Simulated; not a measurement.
# TaAlO4 (C2/m):H_i (+1), local modes and isotope shifts

Which modes are local to H_i in TaAlO4 (C2/m), and how do they shift with mass?

Method: plane-wave PAW DFT, LDA; finite-displacement force constants among the atoms nearest to a defect, the others at rest.

### Step 1. The starting structure

The cell holds 49 atoms: 8 Ta, 8 Al, 32 O and 1 H. Its edges and angles: a = 7.420 Å, b = 11.800 Å, c = 12.622 Å, α = 35.2°, β = 95.8°, γ = 78.5°. It derives from TaAlO4 (space group C2/m). Nearest the centre at fractional (0.326, 0.888, 0.174): O17 at 0.89 Å, H49 at 1.52 Å, Ta3 at 1.99 Å, Ta2 at 2.00 Å, O31 at 2.35 Å, O30 at 2.36 Å, O39 at 2.66 Å, O38 at 2.67 Å. The cell carries charge +1.

The cell's shortest repeat is 7.4 Å.

### Step 2. Vibrational modes, charge +1

Forces under small displacements give the force constants. A mode that lives on the defect needs only the atoms around it, at up to six displacements each.

The 14 atoms nearest to the defect's light atom are displaced in turn, the others stay at rest.

The choice cuts a shell of neighbours at 2.95 Å, so modes on the outermost atoms depend on the cut, which can also split degenerate modes.

File phon.qp1.n14/input.yaml:

```yaml
crystal:
  lattice:
    - [-1.95138911, 3.74990733, 6.0985647]
    - [10.10038375, 0.0, 6.10059769]
    - [12.05177286, 3.74990733, 0.00203299]
  atoms:
    - { symbol: Ta, position: [0.06367283259, 0.17279575235, 0.43453147889] }
    - { symbol: Ta, position: [0.05937758115, 0.1812355985, 0.9222694055] }
    - { symbol: Ta, position: [0.5759304065, 0.66468002206, 0.43882537749] }
    - { symbol: Ta, position: [0.56398660388, 0.67199969033, 0.93421816268] }
    - { symbol: Ta, position: [0.43884028707, 0.33530478097, 0.05936523979] }
    - { symbol: Ta, position: [0.43676410486, 0.33168536806, 0.56183542868] }
    - { symbol: Ta, position: [0.93637163279, 0.83207907724, 0.06144202759] }
    - { symbol: Ta, position: [0.93848631886, 0.8357453851, 0.559720011] }
    - { symbol: Al, position: [0.31104871685, 0.5138359, 0.18715604348] }
    - { symbol: Al, position: [0.31514227301, 0.51408193073, 0.68808989059] }
    - { symbol: Al, position: [0.81011303281, 0.01911220954, 0.18306170797] }
    - { symbol: Al, position: [0.81082765683, 0.0135319484, 0.68737783821] }
    - { symbol: Al, position: [0.18926274518, 0.99608545141, 0.30894243245] }
    - { symbol: Al, position: [0.19020261863, 0.99002469409, 0.80782000398] }
    - { symbol: Al, position: [0.69038605163, 0.48983973096, 0.30800482509] }
    - { symbol: Al, position: [0.69096570425, 0.49511934262, 0.80723647344] }
    - { symbol: O, position: [0.27056960969, 0.89675466051, 0.22763222927] }
    - { symbol: O, position: [0.28061964021, 0.92256451958, 0.71803885169] }
    - { symbol: O, position: [0.78016544776, 0.42301815056, 0.21758460816] }
    - { symbol: O, position: [0.78156442108, 0.42059306879, 0.71663867254] }
    - { symbol: O, position: [0.22178967199, 0.58550454418, 0.27641726602] }
    - { symbol: O, position: [0.22219395907, 0.5831977346, 0.775657899] }
    - { symbol: O, position: [0.72254864235, 0.08284367284, 0.27601292513] }
    - { symbol: O, position: [0.71998667007, 0.08408440936, 0.77822023426] }
    - { symbol: O, position: [0.40351482094, 0.46264876601, 0.09468734755] }
    - { symbol: O, position: [0.39657493959, 0.47544249998, 0.58323514518] }
    - { symbol: O, position: [0.91497795127, 0.95704137767, 0.10163775216] }
    - { symbol: O, position: [0.9040018136, 0.96391708538, 0.59420240822] }
    - { symbol: O, position: [0.09648084551, 0.04141862203, 0.40172630563] }
    - { symbol: O, position: [0.09364404597, 0.04644123497, 0.89546728015] }
    - { symbol: O, position: [0.60273421032, 0.5373500706, 0.40455870294] }
    - { symbol: O, position: [0.5967762012, 0.54070390379, 0.90143129538] }
    - { symbol: O, position: [0.31330277741, 0.16379740342, 0.18490464341] }
    - { symbol: O, position: [0.3072019688, 0.16817661196, 0.68937351867] }
    - { symbol: O, position: [0.80883298184, 0.66654633776, 0.19100203948] }
    - { symbol: O, position: [0.8110714973, 0.66769976428, 0.68713477799] }
    - { symbol: O, position: [0.19209089755, 0.33825778657, 0.30611321494] }
    - { symbol: O, position: [0.20529003865, 0.32739106709, 0.81514788927] }
    - { symbol: O, position: [0.68305587656, 0.84962259405, 0.29291730038] }
    - { symbol: O, position: [0.69211459582, 0.83776789446, 0.80608898179] }
    - { symbol: O, position: [0.06396913715, 0.80122755245, 0.43423680295] }
    - { symbol: O, position: [0.0599555841, 0.79990112709, 0.93786185397] }
    - { symbol: O, position: [0.56034340811, 0.29951409057, 0.43824857859] }
    - { symbol: O, position: [0.56577314218, 0.30431426213, 0.93243101156] }
    - { symbol: O, position: [0.43954109058, 0.70450985214, 0.05866388678] }
    - { symbol: O, position: [0.44272694776, 0.70921131825, 0.55168313074] }
    - { symbol: O, position: [0.94652060588, 0.20541597852, 0.05547788934] }
    - { symbol: O, position: [0.93960818741, 0.20435576011, 0.55859781855] }
    - { symbol: H, position: [0.20351956657, 0.7984415786, 0.29466975855] }
  host:
    repeats: [1, 1, 1]
    atoms:
      - { symbol: Ta, position: [0.06302152, 0.16895866, 0.43697848] }
      - { symbol: Ta, position: [0.06302152, 0.16895866, 0.93697848] }
      # ... 46 more atoms of the perfect host
total_charge: 1
basis:
  ecutwfc: 420
  xc_grid: 2
hamiltonian:
  xc: lda
kpoints:
  mp_grid: { grid: [1, 1, 1] }
scf:
  occupations: { method: fermi_dirac, width: 0.01 }
  max_iter: 100
output: {}
checkpoint:
  read: "../qp1.relax_smeared.run"
  write: "../phon.qp1.n14.run"
  compress: false
  write_wavefunctions: false
  write_every: 100000
phonons:
  supercell: [1, 1, 1]
  displaced_sites: [1, 2, 9, 10, 12, 16, 20, 25, 26, 29, 40, 45, 46, 48]
```

The run is started by

```console
dft run input.yaml --threads 4 --pin off --max-ram 7536MiB --backend cpu --events-out ev --progress --plain --runs-dir out
```

Numbers of over 12 decimals in the logs are rounded to 6 here.

The program printed:

```text
[... repeated set-up lines and file paths are left out, and long positions are rounded to six places ...]
Engine: dft, x86_64-unknown-linux-gnu
Pseudopotentials: kind: paw
Pseudopotential: Ta, paw, valence charge 13, recommended cutoff 420 eV (normal), Ta.paw
Pseudopotential: Al, paw, valence charge 3, recommended cutoff 420 eV (normal), Al.paw
Pseudopotential: O, paw, valence charge 6, recommended cutoff 420 eV (normal), O.paw
Pseudopotential: H, paw, valence charge 1, recommended cutoff 420 eV (normal), H.paw
Functional definition: SPW92
  exchange = slater_x
  correlation = pw_c
Crystal: 49 atoms, lattice volume = 551.255 Å³
Basis set: ecut = 420 eV, 10815 PW (Γ), exchange–correlation on 100×160×180 points (8 copies of the dense FFT grid, shifted against one another)
Bands: 209, of which v1, the nominal top of the filled ones, is band 160 counted from 1 (159 counted from 0)
Symmetry: 1 space group operations
k-points: 1
Non-local potential: Ta, projectors of the file, l = 0: 3, l = 1: 2, l = 2: 2, l = 3: 1
Non-local potential: Al, projectors of the file, l = 0: 2, l = 1: 2, l = 2: 1
Non-local potential: O, projectors of the file, l = 0: 2, l = 1: 2, l = 2: 1
Non-local potential: H, projectors of the file, l = 0: 2, l = 1: 1
PAW form: soft (Blöchl's): semilocal exchange-correlation on the pseudo side does not see the compensation charge
PAW frozen core: Ta, regenerated for the run's functional, and the local potential with it (the file was generated under x = pbe(κ = 0.804, μ = 0.219515), c = pbe(β = 0.066725))
PAW frozen core: Al, regenerated for the run's functional, and the local potential with it (the file was generated under x = pbe(κ = 0.804, μ = 0.219515), c = pbe(β = 0.066725))
PAW frozen core: O, regenerated for the run's functional, and the local potential with it (the file was generated under x = pbe(κ = 0.804, μ = 0.219515), c = pbe(β = 0.066725))
PAW one-centre angular grid: Ta, 590 points (default); XC on 64 Gauss nodes
PAW one-centre angular grid: Al, 110 points (default); XC on 64 Gauss nodes
PAW one-centre angular grid: O, 110 points (default); XC on 64 Gauss nodes
PAW one-centre angular grid: H, 110 points (default); XC on 64 Gauss nodes
Initial density: read from a saved state, or passed on in memory by an earlier SCF of this step, an earlier step, the calling program or the single point that the run made first
Stability of the state it starts from, as read at its close in the unpolarized treatment: not read negative (Ritz values of 1 − χ₀K, real part plus size of imaginary part, from 1.3 to 2.2, by its mixing steps under no symmetry)
Initial wavefunctions: those read from a saved state, or passed on in memory by an earlier step or the calling program
Functional: x = slater, c = lda
iter 1 solved again at ethr=4.47e-12 eV; its pass at ethr=3.10e-3 eV (dr2=1.43e-8 eV) is discarded
SCF iter   1: F=—  HF=-99421.741264 eV  |F-HF|=—  |Δ(HF+E_count)|=         —  Δρ=1.64e-6  dr2=1.43e-8  ethr=4.47e-12  ⟨swp⟩=3.0  Hψ=588  notcnv=0
preconditioner: auto → Resta (q_TF=auto, 2.492 Å⁻¹)  ε∞=4.6  [insulator: Δε(μ)=4.071 eV  Ē_g=13.389 eV  σ=0.010 eV  W_gap=1.00  n_scr=128 (ndim 8)  ℏωp=25.3 eV  f_vac=0.091  D(μ)=0.00/eV (n_scr^D=0)  ε∞_Penn≈4.6]
SCF iter   2: F=—  HF=-99421.741264 eV  |F-HF|=—  |Δ(HF+E_count)|=   1.08e-9  Δρ=8.24e-7  dr2=4.84e-9  ethr=4.47e-12  ⟨swp⟩=2.0  Hψ=311  notcnv=0
SCF iter   3: F=—  HF=-99421.741264 eV  |F-HF|=—  |Δ(HF+E_count)|=  8.73e-11  Δρ=4.72e-7  dr2=2.10e-9  ethr=1.51e-12  ⟨swp⟩=1.0  Hψ=209  notcnv=0
SCF iter   4: F=—  HF=-99421.741264 eV  |F-HF|=—  |Δ(HF+E_count)|=  2.47e-10  Δρ=1.99e-7  dr2=2.31e-10  ethr=1.00e-12  ⟨swp⟩=3.0  Hψ=333  notcnv=0
SCF iter   5: F=-99421.741264 eV  HF=-99421.741264 eV  |F-HF|=7.28e-11  |Δ(HF+E_count)|=  8.73e-11  Δρ=8.74e-8  dr2=4.60e-11  ethr=1.00e-12  ⟨swp⟩=5.0  Hψ=670  notcnv=0
SCF 1 converged in 5 iterations: F = -99421.741264 eV  dr2 = 4.60e-11
[...]
SCF 8 converged in 9 iterations: F = -99421.741216 eV  dr2 = 3.75e-12
[...]
SCF 9 converged in 5 iterations: F = -99421.741220 eV  dr2 = 2.47e-12
[...]
SCF 10 converged in 9 iterations: F = -99421.741203 eV  dr2 = 1.00e-12
[...]
SCF 11 converged in 4 iterations: F = -99421.741203 eV  dr2 = 5.47e-12
[...]
SCF 12 converged in 9 iterations: F = -99421.741227 eV  dr2 = 2.30e-12
[...]
SCF 13 converged in 5 iterations: F = -99421.741227 eV  dr2 = 2.13e-12
[...]
SCF 14 converged in 11 iterations: F = -99421.741141 eV  dr2 = 4.76e-13
[...]
SCF 81 converged in 5 iterations: F = -99421.741214 eV  dr2 = 2.49e-12
[...]
SCF 82 converged in 9 iterations: F = -99421.741213 eV  dr2 = 1.50e-12
[...]
SCF 83 converged in 4 iterations: F = -99421.741197 eV  dr2 = 5.26e-12
[...]
SCF 84 converged in 9 iterations: F = -99421.741229 eV  dr2 = 2.69e-12
[...]
SCF 85 converged in 5 iterations: F = -99421.741222 eV  dr2 = 2.57e-12
SCF converged after 5 iterations
Free energy (F): -99421.741264 eV
Harris-Foulkes:  -99421.741264 eV  (|F-HF|=7.28e-11)
Internal energy: -99421.741264 eV  (E = F + TS)
E sigma→0 (E₀):  -99421.741264 eV
Fermi energy:    8.751502 eV
--- Per-component energies (eV) ---
  E_band       = -2115.252212
  E_kinetic    = 8753.561318
  E_local      = -21875.925201  (includes V_loc(G=0)·N_el)
  E_nonlocal   = 1847.761083
  E_hartree    = 8098.627814
  E_xc         = -4377.540330
  E_vxc        = -4861.086896  (∫ρ·V_xc dr)
  E_paw        = -73465.279145  (= ΣΔE_a)
  E_vpaw       = -2176.899642  (= ΣTr[D̂ρ^β])
  E_aug_tail   = 0.081417  (compensation charges beyond the density's cutoff)
  E_ewald      = -18408.646663
  E_core_change = 5.618442  (= ΣΔE_core)
  E_smearing   = -0.000000  (= −TS)
  E_closure    = -0.000000  (closes the sum)
  E_deformation_potential = 16.571917  (in the stress; not in F)
  Σ components = -99421.741264   (vs F -99421.741264, Δ=0.00e0)
--- Forces (eV/Å), atoms counted from 1 ---
  atom   1  Ta    -0.00037066     0.00004243    -0.00315177
  atom   2  Ta     0.00031053    -0.00103967     0.00399657
  atom   3  Ta     0.00008736     0.00121751     0.00409095
  [... 13 atoms left out ...]
  atom  17  O      0.00202353     0.00004219     0.00355972
  [... 8 atoms left out ...]
  atom  26  O      0.00026861    -0.00033582    -0.00100865
  atom  27  O     -0.00000602     0.00012688    -0.00118671
  [... 2 atoms left out ...]
  atom  30  O      0.00020521    -0.00040445     0.00034482
  atom  31  O      0.00007487     0.00048014     0.00040989
  [... 6 atoms left out ...]
  atom  38  O      0.00063379    -0.00076973    -0.00154315
  atom  39  O      0.00061712     0.00069195    -0.00117529
  [... 9 atoms left out ...]
  atom  49  H     -0.00022869    -0.00001294    -0.00148826
  max |Σ_I F_I| component: 4.12e-6 eV/Å
--- Band table (eV) ---
  k-point 0: bands = ["-60.2723", "-60.2705", "-60.0035", "-59.9632", [... 201 left out ...] "16.8761", "16.9702", "17.2414", "17.3560"]
--- Phonons: 84 displaced members + reference (amplitude 0.0025 Å, Σ member SCF iterations 609) ---
  symmetry images taken by strict's conditions (phonons.symmetry_images: auto; settled by no image being taken that strict refuses)
  force constants formed among 14 of 49 sites (Ta 1, Ta 2, Al 9, Al 10, Al 12, O 16, O 20, O 25, O 26, O 29, O 40, O 45, O 46, H 48); the other 35 at rest. The modes move the named sites alone.
  the frequencies, the zero-point energy and the sums are of the block with the acoustic sum rule laid on its rows. Row sums over every site: 5.1e-4 eV/Å² at the most
  transpose residual: 2.1e-4 eV/Å²
  largest component of a force at the reference: 4.1e-3 eV/Å on a named site, 8.8e-3 eV/Å on a site at rest
  frequencies among the named sites at Γ of the cell (cm⁻¹): 153.73 181.64 215.06 232.76 237.19 251.66 259.93 264.84 271.69 304.99 307.80 330.66 345.87 356.53 375.43 383.13 390.89 399.46 410.87 425.12 436.58 447.54 456.37 468.68 474.56 488.05 494.56 512.34 [...]
  unstable modes among the named sites: 0
  frequencies as built, with no sum rule (cm⁻¹): 153.73 181.64 215.05 232.76 237.19 251.66 259.93 264.84 271.69 304.99 307.79 330.66 345.87 356.53 375.42 383.13 390.88 399.46 410.86 425.11 436.58 447.54 456.37 468.68 474.55 488.05 494.56 512.34 514.08 528.42 [...]
  zero-point energy: 1.368082 eV/cell   skipped modes (ω ≤ 0): 0
  not written: the harmonic force-constant file, the file of eigenvectors (these modes' are written with the force constants), the density of states and the dispersion, which are of every site
```

Wall time 84 s (4 threads of AMD EPYC 9R45, shared host); peak memory 0.82 GiB; 5 min of CPU time.

Reading the cycles: dr2 is the Hartree energy of the density residual (eV), the measure of convergence; HF is the Harris–Foulkes estimate of the energy, which meets the free energy F at convergence.

Frequencies (cm⁻¹): 154, 182, 215, 233, 237, 252, 260, 265, 272, 305, 308, 331, 346, 357, 375, 383, 391, 399, 411, 425, 437, 448, 456, 469, 475, 488, 495, 512, 514, 528, 538, 586, 616, 619, 701, 723, 789, 806, 846, 874, 931, 3118.

The highest modes, neighbours within 0.3 cm⁻¹ together, with the atoms that hold the largest share of the mass-weighted motion:

| mode (cm⁻¹) | modes | mostly on | share |
| --- | --- | --- | --- |
| 3118 | 1 | H49 | 0.95 |
| 931 | 1 | H49 | 0.68 |
| 874 | 1 | H49 and 4 O | 0.92 |
| 846 | 1 | O30 | 0.73 |
| 806 | 1 | 3 O atoms | 0.93 |
| 789 | 1 | 3 O atoms | 0.69 |
| 723 | 1 | 4 O atoms | 0.93 |
| 701 | 1 | 6 O atoms | 0.72 |
| 619 | 1 | 3 O atoms | 0.95 |
| 616 | 1 | 4 O atoms | 0.88 |
| 586 | 1 | 3 O atoms | 0.59 |
| 538 | 1 | 3 O atoms | 0.69 |

Displacements in the mode at 3118 cm⁻¹, the longest set to 1:

| atom | x | y | z |
| --- | --- | --- | --- |
| H49 | 0.06 | 0.00 | 1.00 |
| O17 | 0.00 | 0.00 | -0.06 |

The same force constants with one atom's mass changed (harmonic; one of equivalent atoms and modes; a selection: the three modes with most weight on each atom were tried, and rows pass where the shift fits the atom's share). 0.113 u is the muon, whose zero-point motion makes the harmonic value poor.

| atom | mass (u) | new mass (u) | mode (cm⁻¹) | with the new mass (cm⁻¹) | old over new |
| --- | --- | --- | --- | --- | --- |
| H49 | 1.008 | 0.113 | 3118 | 9074 | 0.344 |
| H49 | 1.008 | 2.014 | 3118 | 2265 | 1.377 |
| H49 | 1.008 | 2.014 | 931 | 820 | 1.135 |
| H49 | 1.008 | 3.016 | 3118 | 1899 | 1.642 |
| O17 | 15.999 | 17.999 | 425 | 419 | 1.014 |
| O27 | 15.999 | 17.999 | 375 | 368 | 1.021 |
| O17 | 15.999 | 17.999 | 308 | 302 | 1.019 |

### Step 3. Fewer atoms displaced

How many atoms must move for the mode to settle, and what does each cost?

The input phon.qp1.n1/input.yaml has the atoms of phon.qp1.n14/input.yaml; these sections differ:

```yaml
checkpoint:
  read: "../qp1.relax_smeared.run"
  write: "../phon.qp1.n1.run"
  compress: false
  write_wavefunctions: false
  write_every: 100000
phonons:
  supercell: [1, 1, 1]
  displaced_sites: [48]
```

The program printed:

```text
[...]
Crystal: 49 atoms, lattice volume = 551.255 Å³
Basis set: ecut = 420 eV, 10815 PW (Γ), exchange–correlation on 100×160×180 points (8 copies of the dense FFT grid, shifted against one another)
Bands: 209, of which v1, the nominal top of the filled ones, is band 160 counted from 1 (159 counted from 0)
[... 1 set-up line as in the run before ...]
k-points: 1
[...]
--- Band table (eV) ---
[...]
force constants formed among 1 of 49 sites (H 48); the other 48 at rest. The modes move the named sites alone.
[...]
transpose residual: 5.0e-5 eV/Å²
[...]
frequencies among the named sites at Γ of the cell (cm⁻¹): 798.69 854.72 3034.22
  unstable modes among the named sites: 0
  frequencies as built, with no sum rule (cm⁻¹): 798.67 854.72 3034.20
  zero-point energy: 0.290596 eV/cell   skipped modes (ω ≤ 0): 0
[...]
[key lines of the parts left out:]
SCF converged after 5 iterations
Free energy (F): -99421.741264 eV
Fermi energy:    8.751502 eV
```

Elapsed: 6.3 s, on 4 threads; peak memory 0.8 GiB; 22 s of CPU time.

The three highest modes against the number of displaced atoms:

| atoms | modes (cm⁻¹) | time |
| --- | --- | --- |
| 1 | 3034, 855, 799 | 6.3 s |
| 2 | 3117, 898, 821 | 11 s |
| 4 | 3118, 921, 842 | 22 s |
| 8 | 3118, 924, 858 | 47 s |
| 14 | 3118, 931, 874 | 84 s |

### Step 4. Summary of results

```yaml
atoms_displaced: 14
highest_modes: 3118, 931, 874, 846 cm⁻¹
highest_mode_lies_on: H49, share 0.95
```

What this shows: The highest mode among the displaced atoms lies at 3118 cm⁻¹, with a share of 0.95 on H49. More than 3 % above the host's highest zone-centre mode (1053 cm⁻¹, from a linear-response run of the host's unit cell, which may be at another functional or a lower cutoff, so it is good to some per cent) lie 3118 cm⁻¹ (H49). A mode above the host's spectrum can't spread into the crystal, and holding atoms can only lower the highest mode, so that one is local unless the host has higher modes off the zone centre. In the relaxed cell the nearest neighbours of H49 are O17 at 1.01 Å, O27 at 1.98 Å and O26 at 1.98 Å. Deuterium moves the 3118 cm⁻¹ mode to 2265 cm⁻¹, a ratio of 1.377 against √2 = 1.414 for a hydrogen on a fixed wall. These values are harmonic: anharmonicity lowers a free stretch of hydrogen by some per cent, and for hydrogen in a short hydrogen bond or a bridge it is much larger. The highest mode is within 1 % of its last value from 2 atoms on, at 11 s against 84 s. Limits: harmonic modes at zero temperature, the far atoms held, one cell of 49 atoms sampled at the zone centre, and LDA's own bond lengths, which move frequencies by a few per cent.

[Logs are printed without paths, hosts, clocks, repeated set-up lines and the standing remarks that a program may print on its own settings, such as how far it seeks lower states.]

[Hosts, paths, dates, database ids (printed as entryN), source tags and the programs' standing remarks are cut or masked in the printed files.]

[For some hosts the program warned that the k-mesh of the response run may be too coarse for force constants and the static dielectric constant; such warnings are not shown here.]
